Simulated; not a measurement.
Computed results, one entry a study.

```cif
data_nb3sn
_symmetry_space_group_name_H-M 'Pm-3n'
_symmetry_Int_Tables_number 223
_cell_length_a 5.2588
_cell_length_b 5.2588
_cell_length_c 5.2588
_cell_angle_alpha 90.000
_cell_angle_beta 90.000
_cell_angle_gamma 90.000
_cell_volume 145.43
loop_
_atom_site_label
_atom_site_type_symbol
_atom_site_symmetry_multiplicity
_atom_site_Wyckoff_symbol
_atom_site_fract_x
_atom_site_fract_y
_atom_site_fract_z
_atom_site_occupancy
Nb1 Nb 6 c 0.25000 0.00000 0.50000 1
Sn1 Sn 2 a 0.00000 0.00000 0.00000 1
_calc_subject 'Nb3Sn (Pm-3n) as a reference phase'
_calc_method 'plane-wave PAW DFT, PBEsol; relaxation of a reference phase for chemical potentials; PAW set soft_1'
_calc_program 'unnamed code'
_calc_settings 'cutoff 420 eV, 7×7×7 k-mesh, smearing width 0.05 eV, PAW set soft 1'
_calc_cost '1 run, 19 s in all on 4 threads of Arm Neoverse V1, shared host (the runs of this entry)'
_calc_formation_energy_from_nb_bcc_and_sn_alpha_sn_diamond '-0.217 eV/atom'
_calc_volume_per_atom_start_and_end '18.87 and 18.18 Å³'
_calc_cell_vectors_at_the_end_lengths '5.259, 5.259, 5.259 Å'
```

[Logs are printed without paths, hosts, clocks, repeated set-up lines and the standing remarks that a program may print on its own settings, such as how far it seeks lower states.]

[Hosts, paths, dates, database ids (printed as entryN), source tags and the programs' standing remarks are cut or masked in the printed files.]
